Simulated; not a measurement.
# Angle-resolved view of trilayer T-VS2

Aim: the bands that angle-resolved photoemission would see on trilayer T-VS2, and the vacuum level.

Main program and level: unnamed code; DFT, PBEsol, plane-wave PAW, default files, scalar-relativistic.

**1. Starting point**

The structure is trigonal, space group R-3m (No. 166). Conventional cell: a = 3.269 Å, b = 3.269 Å, c = 18.424 Å, α = 90.00°, β = 90.00°, γ = 120.00°. V has 6 S at 2.36 Å nearest. S has 3 V at 2.36 Å nearest. Farther neighbours and most contacts between anions are not listed.

Structure file:

```cif
data_structure
_symmetry_space_group_name_H-M 'P 1'
_symmetry_Int_Tables_number 1
_cell_length_a 6.4247
_cell_length_b 6.4247
_cell_length_c 6.4247
_cell_angle_alpha 29.473
_cell_angle_beta 29.473
_cell_angle_gamma 29.473
_cell_volume 56.82
loop_
_atom_site_label
_atom_site_type_symbol
_atom_site_fract_x
_atom_site_fract_y
_atom_site_fract_z
_atom_site_occupancy
V1 V 0.00000 0.00000 0.00000 1
S2 S 0.25609 0.25609 0.25609 1
S3 S 0.74391 0.74391 0.74391 1
```

**2. The crystal that the slab is cut from**

The crystal itself, as given and without relaxation, is the reference for what the surface changes.

Input file input.yaml:

```yaml
crystal:
  lattice:
    - [1.6342749416, 0.9435490775, 6.1413421183]
    - [-1.6342749416, 0.9435490775, 6.1413421183]
    - [0.0, -1.8870981549, 6.1413421183]
  atoms:
    - { symbol: V, position: [0.0, 0.0, 0.0], spin: 2.0 }
    - { symbol: S, position: [0.25609337, 0.25609337, 0.25609337] }
    - { symbol: S, position: [0.74390663, 0.74390663, 0.74390663] }
magnetization:
  spin_polarized: true
kpoints:
  mp_grid: { grid: [8, 8, 8] }
scf:
  occupations: { method: fermi_dirac, width: 0.05 }
  n_extra_bands: 4
hamiltonian:
  xc: pbesol
  pseudopotentials: { kind: paw }
output:
  forces: true
  stress: true
```

Started as:

```
$ dft run input.yaml --threads 4 --pin off --max-ram 8192MiB --backend cpu --events-out ev --progress --plain --runs-dir out
```

Numbers of over 12 decimals in the logs are rounded to 6 here.

Log:

```text
Warning: the band count 17 (scf.n_extra_bands) hosts the net moment |M| = 2.0000 μB (N_el = 25) but caps the reachable moment at 2·n_bands − N_el = 9.0000 μB, below the 18 bands that the automatic rule leaves for it — a moment growing past the seed, or the majority channel's smearing tail, pins there with fewer empty majority states than that count leaves; raise or omit scf.n_extra_bands unless the cap is intended
basis.fft_grid_basis auto: the FFT boxes are laid along the combinations [[1, 0, -1], [0, 1, -1], [0, 0, 1]] of the cell's own vectors, 3.269, 3.269 and 6.425 Å long. The dense box has 24×24×45 points. Along the cell's own vectors, as sized, it would have 45×45×45, 3.52 times as many. Of the 12 symmetry operations that the crystal satisfies within crystal.symmetry.tolerance (time reversal apart; of a slab, those that [...]
scf.n_extra_bands = 4 over 13 filled bands (N_el = 25.0): the run solves 17 bands
Engine: dft, aarch64-unknown-linux-gnu
Pseudopotentials: kind: paw
Pseudopotential: V, paw, valence charge 13, recommended cutoff 420 eV (normal), V.paw
Pseudopotential: S, paw, valence charge 6, recommended cutoff 420 eV (normal), S.paw
Functional definition: PBEsol
  exchange = pbesol_x
  correlation = pbesol_c
Crystal: 3 atoms, lattice volume = 56.820 Å³
Basis set: ecut = 420 eV, 1113 PW (Γ), FFT grids on a1−a3, a2−a3, a3, exchange–correlation on 48×48×90 points (8 copies of the dense FFT grid, shifted against one another)
Bands: 17, of which v1, the nominal top of the filled ones, is band 13 counted from 1 (12 counted from 0)
Symmetry: 12 space group operations
Space group: R-3m (ITA 166), of the structure as read, at distance tolerance 3.8e-5 Å
Magnetic group: BNS 166.97 (UNI 1327), of the structure as read, at distance tolerance 3.8e-5 Å
k-points: 65 of 512
Non-local potential: V, projectors of the file, l = 0: 3, l = 1: 2, l = 2: 3, l = 3: 1
Non-local potential: S, projectors of the file, l = 0: 2, l = 1: 2, l = 2: 2
PAW form: soft (Blöchl's): semilocal exchange-correlation on the pseudo side does not see the compensation charge
PAW frozen core: V, regenerated for the run's functional, and the local potential with it (the file was generated under x = pbe(κ = 0.804, μ = 0.219515), c = pbe(β = 0.066725))
PAW frozen core: S, regenerated for the run's functional, and the local potential with it (the file was generated under x = pbe(κ = 0.804, μ = 0.219515), c = pbe(β = 0.066725))
PAW one-centre angular grid: V, 590 points (default); XC on 64 Gauss nodes
PAW one-centre angular grid: S, 110 points (default); XC on 64 Gauss nodes
Initial density: superposition of atomic densities (chi_scale 0.1, normalization cell, long waves kept (reshape's long-wave potential 0.06 eV rms))
Starting moments: Σ|m| = 2 μB on 1 of 3 sites
Initial wavefunctions: pseudopotential atomic-orbital guess
Functional: x = pbesol(κ = 0.804, μ = 0.123457), c = pbesol(β = 0.046)
SCF iter   1: F=—  HF=-4658.923721 eV  |F-HF|=—  |Δ(HF+E_count)|=         —  Δρ=6.57e-2 (↑6.57e-2 ↓3.77e-2)  dr2=2.26e0  dr2_m=1.13e0  M=0.654 μB ∫|m|=0.801 μB  β_m=0.30  ethr=3.10e-3  ⟨swp⟩=5.8  Hψ=11420  notcnv=0
Mixer restart at iter 1: flushing history
preconditioner: auto → Kerker (q_TF=auto, 2.379 Å⁻¹)  [metal: Δε(μ)=0.070 eV  Ē_g=7.574 eV  σ=0.050 eV  W_gap=0.34  n_scr=16 (ndim 8)  ℏωp=20.3 eV  f_vac=0.013  D(μ)=0.78/eV (n_scr^D=2)]
spin=Collinear: Kerker preconditioning applied to the charge; magnetization (m = ρ↑ − ρ↓) channel mixes plain (no charge-response kernel on spin).
SCF iter   2: F=—  HF=-4658.082451 eV  |F-HF|=—  |Δ(HF+E_count)|=   8.41e-1  Δρ=3.66e-2 (↑3.66e-2 ↓3.18e-2)  dr2=1.42e0  dr2_m=4.89e-1  M=0.684 μB ∫|m|=0.848 μB  β_m=0.53  ethr=3.10e-3  ⟨swp⟩=2.3  Hψ=4307  notcnv=0
SCF iter   3: F=—  HF=-4657.906631 eV  |F-HF|=—  |Δ(HF+E_count)|=   1.76e-1  Δρ=1.45e-2 (↑8.31e-3 ↓1.45e-2)  dr2=7.41e-1  dr2_m=4.10e-2  M=0.658 μB ∫|m|=0.841 μB  β_m=0.76  ethr=3.10e-3  ⟨swp⟩=2.0  Hψ=3618  notcnv=0
SCF iter   4: F=—  HF=-4657.754135 eV  |F-HF|=—  |Δ(HF+E_count)|=   1.52e-1  Δρ=4.15e-3 (↑4.15e-3 ↓3.72e-3)  dr2=8.20e-2  dr2_m=2.00e-4  M=0.612 μB ∫|m|=0.766 μB  β_m=0.88  ethr=2.96e-3  ⟨swp⟩=2.3  Hψ=3701  notcnv=0
SCF iter   5: F=—  HF=-4657.783010 eV  |F-HF|=—  |Δ(HF+E_count)|=   2.89e-2  Δρ=2.58e-3 (↑2.58e-3 ↓2.43e-3)  dr2=2.29e-2  dr2_m=9.08e-6  M=0.613 μB ∫|m|=0.758 μB  β_m=0.94  ethr=3.28e-4  ⟨swp⟩=2.4  Hψ=4113  notcnv=0
SCF iter   6: F=—  HF=-4657.785191 eV  |F-HF|=—  |Δ(HF+E_count)|=   2.18e-3  Δρ=2.05e-3 (↑2.05e-3 ↓1.72e-3)  dr2=1.36e-2  dr2_m=1.74e-5  M=0.618 μB ∫|m|=0.768 μB  β_m=0.97  ethr=9.16e-5  ⟨swp⟩=2.4  Hψ=4225  notcnv=0
SCF iter   7: F=—  HF=-4657.786501 eV  |F-HF|=—  |Δ(HF+E_count)|=   1.31e-3  Δρ=3.16e-4 (↑3.16e-4 ↓2.24e-4)  dr2=2.12e-4  dr2_m=2.08e-5  M=0.615 μB ∫|m|=0.761 μB  β_m=0.99  ethr=5.44e-5  ⟨swp⟩=2.4  Hψ=3668  notcnv=0
SCF iter   8: F=—  HF=-4657.786694 eV  |F-HF|=—  |Δ(HF+E_count)|=   1.93e-4  Δρ=2.44e-4 (↑2.44e-4 ↓7.23e-5)  dr2=8.69e-5  dr2_m=5.01e-6  M=0.615 μB ∫|m|=0.762 μB  β_m=0.99  ethr=8.49e-7  ⟨swp⟩=2.0  Hψ=3151  notcnv=0
SCF iter   9: F=—  HF=-4657.786711 eV  |F-HF|=—  |Δ(HF+E_count)|=   1.70e-5  Δρ=2.65e-5 (↑2.62e-5 ↓2.65e-5)  dr2=2.83e-7  dr2_m=3.17e-7  M=0.616 μB ∫|m|=0.763 μB  β_m=1.00  ethr=3.48e-7  ⟨swp⟩=2.0  Hψ=3064  notcnv=0
SCF iter  10: F=—  HF=-4657.786711 eV  |F-HF|=—  |Δ(HF+E_count)|=   6.65e-7  Δρ=5.06e-6 (↑5.06e-6 ↓1.82e-6)  dr2=1.89e-8  dr2_m=4.75e-9  M=0.616 μB ∫|m|=0.763 μB  β_m=1.00  ethr=1.13e-9  ⟨swp⟩=2.1  Hψ=3686  notcnv=0
SCF iter  11: F=-4657.786711 eV  HF=-4657.786711 eV  |F-HF|=1.03e-8  |Δ(HF+E_count)|=   9.71e-9  Δρ=1.90e-6 (↑1.90e-6 ↓1.46e-6)  dr2=1.17e-8  dr2_m=2.93e-11  M=0.616 μB ∫|m|=0.763 μB  ethr=7.55e-11  ⟨swp⟩=2.0  Hψ=7286  notcnv=0
SCF 1 converged in 11 iterations: F = -4657.786711 eV  dr2 = 1.17e-8
  greatest PAW one-centre occupation: 1.000 electrons in one spin orbital (limit 2), on the V atom at site 0 (counted from 0), in its partial waves of l = 0
SCF converged after 11 iterations
Magnetization: 0.6156 μB (12.8078 up, 12.1922 down)
Absolute magnetization: 0.7631 μB (∫|ρ↑−ρ↓|, with the PAW one-centre terms)
Spin contamination: 0.0173 ħ² per cell (⟨S²⟩ above its minimum at these occupations)
Per-site moments (μB) at R_I (Å): [(0.546630, 0.974956), (-0.022092, 0.974956), (-0.022092, 0.974956)]
Free energy (F): -4657.786711 eV
Harris-Foulkes:  -4657.786711 eV  (|F-HF|=1.03e-8)
Internal energy: -4657.777515 eV  (E = F + TS)
E sigma→0 (E₀):  -4657.782113 eV
Entropy (-TS):   -0.009196 eV (-3.065 meV/atom)
Fermi energy:    7.742745 eV
--- Per-component energies (eV) ---
  E_band       = -257.917907
  E_kinetic    = 546.920393
  E_local      = -2221.752881  (includes V_loc(G=0)·N_el)
  E_nonlocal   = 11.846228
  E_hartree    = 974.487007
  E_xc         = -320.972199
  E_vxc        = -338.584452  (∫ρ·V_xc dr)
  E_paw        = -2253.513566  (= ΣΔE_a)
  E_vpaw       = -205.315899  (= ΣTr[D̂ρ^β])
  E_aug_tail   = 0.000260  (compensation charges beyond the density's cutoff)
  E_ewald      = -1395.066334
  E_core_change = 0.273578  (= ΣΔE_core)
  E_smearing   = -0.009196  (= −TS)
  E_closure    = -0.000000  (closes the sum)
  Σ components = -4657.786711   (vs F -4657.786711, Δ=0.00e0)
--- Forces (eV/Å), atoms counted from 1 ---
  atom   1  V      0.00000000    -0.00000000     0.00000000
  atom   2  S      0.00000000     0.00000000     0.08166129
  atom   3  S      0.00000000    -0.00000000    -0.08166129
  max |Σ_I F_I| component: 1.39e-17 eV/Å
--- Stress (GPa, compression-positive) ---
       -7.324871       0.000000       0.000000
        0.000000      -7.324871       0.000000
        0.000000       0.000000      -1.233057
  P = ⅓ Tr σ = -5.2943 GPa (-52.943 kbar)
```

Run time: 2.1 s. Hardware: 4 threads of Arm Neoverse V2, shared host; peak memory 0.48 GiB; 7.5 s of CPU time.

Reading the cycles: dr2 is the Hartree energy of the density residual (eV), the measure of convergence; HF is the Harris–Foulkes estimate of the energy, which meets the free energy F at convergence.

Numbers from this step:

```yaml
free_energy: -4657.7867 eV
energy_at_zero_smearing: -4657.7821 eV
smearing_term_ts: 0.009196 eV
fermi_energy: 7.743 eV
magnetization: 0.6156 μB
absolute_magnetization: 0.7631 μB
site_moments: 0.5466, -0.02209, -0.02209 μB
symmetry_operations: 12
pressure: -5.294 GPa
```

At this lattice the functional leaves a pressure of -5.3 GPa, which narrows the bands against the functional's own equilibrium.

The run ends at a pressure of -5.29 GPa, with forces up to 0.082 eV/Å.

**3. Relaxing the atoms**

System of this step: VS2. The cell holds 9 atoms: 6 S and 3 V. Its edges and angles: a = 3.269 Å, b = 3.269 Å, c = 30.129 Å, α = 90.0°, β = 90.0°, γ = 120.0°. It derives from VS2. How the cell was made: sheets cut from a layered crystal; 3 sheets. Regions: L1, 1 atom (1 S); L2, 1 atom (1 V); L3, 1 atom (1 S); mid, 1 atom (1 V); rest, 5 atoms (4 S and 1 V). Vacuum lies along c.

The cut or typed positions aren't at rest, and spectra shift with geometry, so the relaxation comes first. A dispersion term is on, which sets the spacing of the sheets.

Input file input.yaml:

```yaml
crystal:
  lattice:
    - [3.268549883, 0.0, 0.0]
    - [-1.634274942, 2.830647232, 0.0]
    - [0.0, 0.0, 30.1288264768]
  atoms:
    - { symbol: S, position: [0.666666667, 0.333333333, 0.751068964] }
    - { symbol: V, position: [0.0, 0.0, 0.703836088], spin: 2.0 }
    - { symbol: S, position: [0.333333333, 0.666666667, 0.656603212] }
    - { symbol: S, position: [0.0, 0.0, 0.547232876] }
    - { symbol: V, position: [0.333333333, 0.666666667, 0.5], spin: 2.0 }
    - { symbol: S, position: [0.666666667, 0.333333333, 0.452767124] }
    - { symbol: S, position: [0.333333333, 0.666666667, 0.343396788] }
    - { symbol: V, position: [0.666666667, 0.333333333, 0.296163912], spin: 2.0 }
    - { symbol: S, position: [0.0, 0.0, 0.248931036] }
magnetization:
  spin_polarized: true
kpoints:
  mp_grid: { grid: [12, 12, 1] }
scf:
  occupations: { method: fermi_dirac, width: 0.05 }
  n_extra_bands: 9
hamiltonian:
  xc: pbesol
  pseudopotentials: { kind: paw }
  dispersion: d3bj
output:
  forces: true
  write_potential: true
  volumetric_format: []
relax:
  f_tol: 0.03
  max_steps: 45
```

Log:

```text
[...]
Crystal: 9 atoms, lattice volume = 278.755 Å³
Basis set: ecut = 420 eV, 5537 PW (Γ), exchange–correlation on 48×48×432 points (8 copies of the dense FFT grid, shifted against one another)
Bands: 47, of which v1, the nominal top of the filled ones, is band 38 counted from 1 (37 counted from 0)
Symmetry: 12 space group operations
[...]
k-points: 19 of 144
[...]
Starting moments: Σ|m| = 6 μB on 3 of 9 sites
[...]
SCF iter   1: F=—  HF=-13977.733955 eV  |F-HF|=—  |Δ(HF+E_count)|=         —  Δρ=4.31e-2 (↑4.31e-2 ↓1.98e-2)  dr2=7.45e0  dr2_m=1.33e0  M=3.000 μB ∫|m|=4.489 μB  β_m=0.30  ethr=3.10e-3  ⟨swp⟩=7.4  Hψ=7700  notcnv=0
[...]
spin=Collinear: LDOS preconditioning applied to the charge; magnetization (m = ρ↑ − ρ↓) channel mixes plain (no charge-response kernel on spin).
SCF iter   2: F=—  HF=-13975.674951 eV  |F-HF|=—  |Δ(HF+E_count)|=    2.06e0  Δρ=2.53e-2 (↑2.53e-2 ↓1.30e-2)  dr2=1.97e0  dr2_m=5.88e-1  M=3.003 μB ∫|m|=4.542 μB  β_m=0.45  ethr=3.10e-3  ⟨swp⟩=2.1  Hψ=3156  notcnv=0  defer=37
[...]
SCF iter  11: F=-13975.785127 eV  HF=-13975.785128 eV  |F-HF|=1.29e-6  |Δ(HF+E_count)|=   3.88e-7  Δρ=8.48e-6 (↑8.27e-6 ↓8.48e-6)  dr2=1.44e-6  dr2_m=2.18e-8  M=1.707 μB ∫|m|=2.193 μB  ethr=2.86e-9  ⟨swp⟩=8.1  Hψ=14323  notcnv=0
SCF 1 converged in 11 iterations: F = -13975.785127 eV  dr2 = 1.44e-6
[...]
relax step   1: F+E_penalty+E_count = -13975.78512666 eV  Δ(F+E_penalty+E_count) = +0.000e0 eV  max|allowed force component| = 1.708e-1 eV/Å  Δτ_max = 0.0000 Å  (11 SCF iters, dr2 threshold 2.25e-5 eV, accepted)
[...]
Starting moments: Σ|m| = 6 μB on 3 of 9 sites; this step starts from the density that it was given
[...]
iter 1 solved again at ethr=7.08e-4 eV; its pass at ethr=3.10e-3 eV (dr2=5.31e-1 eV) is discarded
[...]
SCF iter  11: F=-13975.859927 eV  HF=-13975.859927 eV  |F-HF|=1.02e-7  |Δ(HF+E_count)|=   7.86e-8  Δρ=3.31e-6 (↑3.02e-6 ↓3.31e-6)  dr2=1.40e-7  dr2_m=1.05e-8  M=1.715 μB ∫|m|=2.189 μB  ethr=1.27e-9  ⟨swp⟩=7.9  Hψ=13298  notcnv=0
SCF 2 converged in 11 iterations: F = -13975.859927 eV  dr2 = 1.40e-7
relax step   2: F+E_penalty+E_count = -13975.85992650 eV  Δ(F+E_penalty+E_count) = -7.480e-2 eV  max|allowed force component| = 9.525e-2 eV/Å  Δτ_max = 0.1913 Å  (11 SCF iters, dr2 threshold 1.82e-6 eV, accepted)
[...]
SCF iter  13: F=-13975.926241 eV  HF=-13975.926241 eV  |F-HF|=6.06e-9  |Δ(HF+E_count)|=  9.77e-10  Δρ=7.13e-7 (↑7.13e-7 ↓4.33e-7)  dr2=7.19e-9  dr2_m=5.00e-10  M=1.714 μB ∫|m|=2.187 μB  ethr=1.33e-10  ⟨swp⟩=8.7  Hψ=10996  notcnv=0
SCF 3 converged in 13 iterations: F = -13975.926241 eV  dr2 = 7.19e-9
relax step   3: F+E_penalty+E_count = -13975.92624087 eV  Δ(F+E_penalty+E_count) = -6.631e-2 eV  max|allowed force component| = 6.588e-2 eV/Å  Δτ_max = 0.1959 Å  (13 SCF iters, accepted)
[...]
relax step   4: F+E_penalty+E_count = -13975.96408115 eV  Δ(F+E_penalty+E_count) = -3.784e-2 eV  max|allowed force component| = 4.065e-2 eV/Å  Δτ_max = 0.1937 Å  (10 SCF iters, dr2 threshold 1.35e-6 eV, accepted)
[...]
relax step   5: F+E_penalty+E_count = -13975.96514668 eV  Δ(F+E_penalty+E_count) = -1.066e-3 eV  max|allowed force component| = 2.601e-2 eV/Å  Δτ_max = 0.0134 Å  (6 SCF iters, accepted)
SCF iter   1: F=—  HF=-13975.956312 eV  |F-HF|=—  |Δ(HF+E_count)|=         —  Δρ=4.46e-3 (↑4.46e-3 ↓3.20e-3)  dr2=3.06e-2  dr2_m=3.23e-2  M=1.700 μB ∫|m|=2.165 μB  β_m=0.65  ethr=4.06e-4  ⟨swp⟩=4.0  Hψ=4222  notcnv=0  defer=7
[...]
SCF iter   8: F=-13975.966630 eV  HF=-13975.966630 eV  |F-HF|=8.32e-8  |Δ(HF+E_count)|=   4.46e-8  Δρ=2.26e-6 (↑1.88e-6 ↓2.26e-6)  dr2=9.93e-8  dr2_m=1.54e-9  M=1.711 μB ∫|m|=2.176 μB  ethr=1.33e-10  ⟨swp⟩=10.0  Hψ=12540  notcnv=0
SCF 6 converged in 8 iterations: F = -13975.966630 eV  dr2 = 9.93e-8
relax step   6: F+E_penalty+E_count = -13975.96662991 eV  Δ(F+E_penalty+E_count) = -1.483e-3 eV  max|allowed force component| = 3.292e-3 eV/Å  Δτ_max = 0.0456 Å  (8 SCF iters, accepted)
NSCF: frozen V_eff on 19 k-points
the band table was solved once a step of the walk had ended and its energy, with any forces and stress, was formed, with the checks that follow a solve (8352 applications of the Hamiltonian). They found nothing against the state; the energy, forces and stress were not computed again (output.eigenvalues in the input reference)
WARN: The output density's exchange-correlation potential varies sharply where the density is thin. Do not read a vacuum level from v_tot or v_xc, or from such a field of the output density. On a cell that repeats whose density bears no net charge and no dipole along the vacuum's axis use v_es (v_loc + v_h of the components); under efield.dipole_correction with no amplitude use v_es + v_field, which holds any externa [...]
an SCF from ferrimagnetic starting moments (0.00, -2.00, 0.00, 0.00, 2.00, 0.00, 0.00, 2.00, 0.00 Bohr magnetons, atom by atom) was not made, so that it is not known whether that order lies lower: the deck asks for what bars it, or types moments that do (magnetization.spin_polarized, in the input reference, names some of the keys), or the run goes by scf.lower_state_search: light, the default, which as a rule tries one only behind a close that has lost an order of both signs, or on which an open d or half-filled 4f shell of a PAW file has lost a moment that was set nearer to Hund's than to what is left; [rest of the remark cut]
SCF converged after 8 iterations
Magnetization: 1.7114 μB (38.3557 up, 36.6443 down)
Absolute magnetization: 2.1756 μB (∫|ρ↑−ρ↓|, with the PAW one-centre terms)
[...]
Per-site moments (μB) at R_I (Å): [(-0.025569, 0.973012), (0.516693, 0.969197), (-0.023129, 0.969197), (-0.024758, 0.970079), (0.511556, 0.970079), (-0.024758, 0.970079), (-0.023129, 0.969197), (0.516693, 0.969197), (-0.025569, 0.973012)]
Free energy (F): -13975.966630 eV
[...]
Internal energy: -13975.921869 eV  (E = F + TS)
E sigma→0 (E₀):  -13975.944249 eV
Entropy (-TS):   -0.044761 eV (-4.973 meV/atom)
Fermi energy:    2.517791 eV
[...]
--- Forces (eV/Å), atoms counted from 1 ---
  atom   1  S     -0.00000000     0.00000000     0.00025371
  atom   2  V     -0.00000000    -0.00000000     0.00037307
  atom   3  S      0.00000000    -0.00000000     0.00149476
  atom   4  S     -0.00000000     0.00000000    -0.00329186
  atom   5  V      0.00000000    -0.00000000     0.00000000
  atom   6  S     -0.00000000    -0.00000000     0.00329186
  atom   7  S      0.00000000     0.00000000    -0.00149476
  atom   8  V      0.00000000     0.00000000    -0.00037307
  atom   9  S      0.00000000    -0.00000000    -0.00025371
  max |Σ_I F_I| component: 1.27e-17 eV/Å
--- Band table (eV; the first three rows and the last of 38) ---
  k-point 0 ↑: bands = [... 34 lower, 2.0055, 2.0055, 2.5362, 2.5733, 2.5733, 2.6901, 2.6901, 2.7659, ... 5 higher]
  k-point 1 ↑: bands = [... 34 lower, 1.7267, 1.9100, 2.3606, 2.3830, 2.4620, 2.8540, 2.9482, 2.9818, ... 5 higher]
  k-point 2 ↑: bands = [... 34 lower, 1.3383, 1.8821, 2.1532, 2.2132, 2.3052, 3.1389, 3.1759, 3.2306, ... 5 higher]
  k-point 18 ↓: bands = [... 34 lower, 0.0420, 0.1859, 3.3745, 3.3850, 3.3850, 3.6309, 3.6309, 3.7318, ... 5 higher]
--- Relaxed structure (6 steps of the walk, 6 accepted, 0 SCFs on fresh bases) ---
  F+E_penalty+E_count = -13975.96662991 eV   max|allowed force component| = 3.292e-3 eV/Å
  atoms:
    - { symbol: S, position: [0.666667, 0.333333, 0.729898] }
    - { symbol: V, position: [0, 0, 0.682926] }
    - { symbol: S, position: [0.333333, 0.666667, 0.636467] }
    - { symbol: S, position: [0, 0, 0.546578] }
    - { symbol: V, position: [0.333333, 0.666667, 0.500000] }
    - { symbol: S, position: [0.666667, 0.333333, 0.453422] }
    - { symbol: S, position: [0.333333, 0.666667, 0.363533] }
    - { symbol: V, position: [0.666667, 0.333333, 0.317074] }
    - { symbol: S, position: [0, 0, 0.270102] }
```

Elapsed: 53 s, on 4 threads; peak memory 1 GiB.

The steps of the relaxation:

```tsv
step	energy less that of the first step (eV)	largest force component (eV/Å)
1	0.0000	0.1708
2	-0.0748	0.0953
3	-0.1411	0.0659
4	-0.1790	0.0406
5	-0.1800	0.0260
6	-0.1815	0.0033
```

The run keeps the 12 symmetry operations that it works with, so distortions that break them were not tested.

The atoms that moved most (Å):

```tsv
atom	dx	dy	dz	length
S1	0.000	0.000	-0.638	0.638
S9	0.000	0.000	0.638	0.638
V2	0.000	0.000	-0.630	0.630
V8	0.000	0.000	0.630	0.630
S3	0.000	0.000	-0.607	0.607
S7	0.000	0.000	0.607	0.607
S4	0.000	0.000	-0.020	0.020
S6	0.000	0.000	0.020	0.020
```

The relaxed structure:

```cif
data_structure
_symmetry_space_group_name_H-M 'P 1'
_symmetry_Int_Tables_number 1
_cell_length_a 3.2685
_cell_length_b 3.2685
_cell_length_c 30.1288
_cell_angle_alpha 90.000
_cell_angle_beta 90.000
_cell_angle_gamma 120.000
_cell_volume 278.76
loop_
_atom_site_label
_atom_site_type_symbol
_atom_site_fract_x
_atom_site_fract_y
_atom_site_fract_z
_atom_site_occupancy
S1 S 0.66667 0.33333 0.72990 1
V2 V 0.00000 0.00000 0.68293 1
S3 S 0.33333 0.66667 0.63647 1
S4 S 0.00000 0.00000 0.54658 1
V5 V 0.33333 0.66667 0.50000 1
S6 S 0.66667 0.33333 0.45342 1
S7 S 0.33333 0.66667 0.36353 1
V8 V 0.66667 0.33333 0.31707 1
S9 S 0.00000 0.00000 0.27010 1
```

Numbers from this step:

- free energy: -13975.9666 eV
- energy at zero smearing: -13975.9442 eV
- smearing term TS: 0.04476 eV
- Fermi energy: 2.518 eV
- magnetization: 1.711 μB
- absolute magnetization: 2.176 μB
- work function, upper face: 5.666 eV
- work function, lower face: 5.666 eV

Moves this large partly reflect the lattice, which isn't this functional's own: the parent crystal stands at -5.3 GPa.

[end of part 1 of 3]

[Logs are printed without paths, hosts, clocks, repeated set-up lines and the standing remarks that a program may print on its own settings, such as how far it seeks lower states.]

[Hosts, paths, dates, database ids (printed as entryN), source tags and the programs' standing remarks are cut or masked in the printed files.]

[Maps of the electrostatic potential energy from the program leave out the sawtooth potential of an applied field or a dipole correction, so their vacuum need not be flat; work functions include it.]
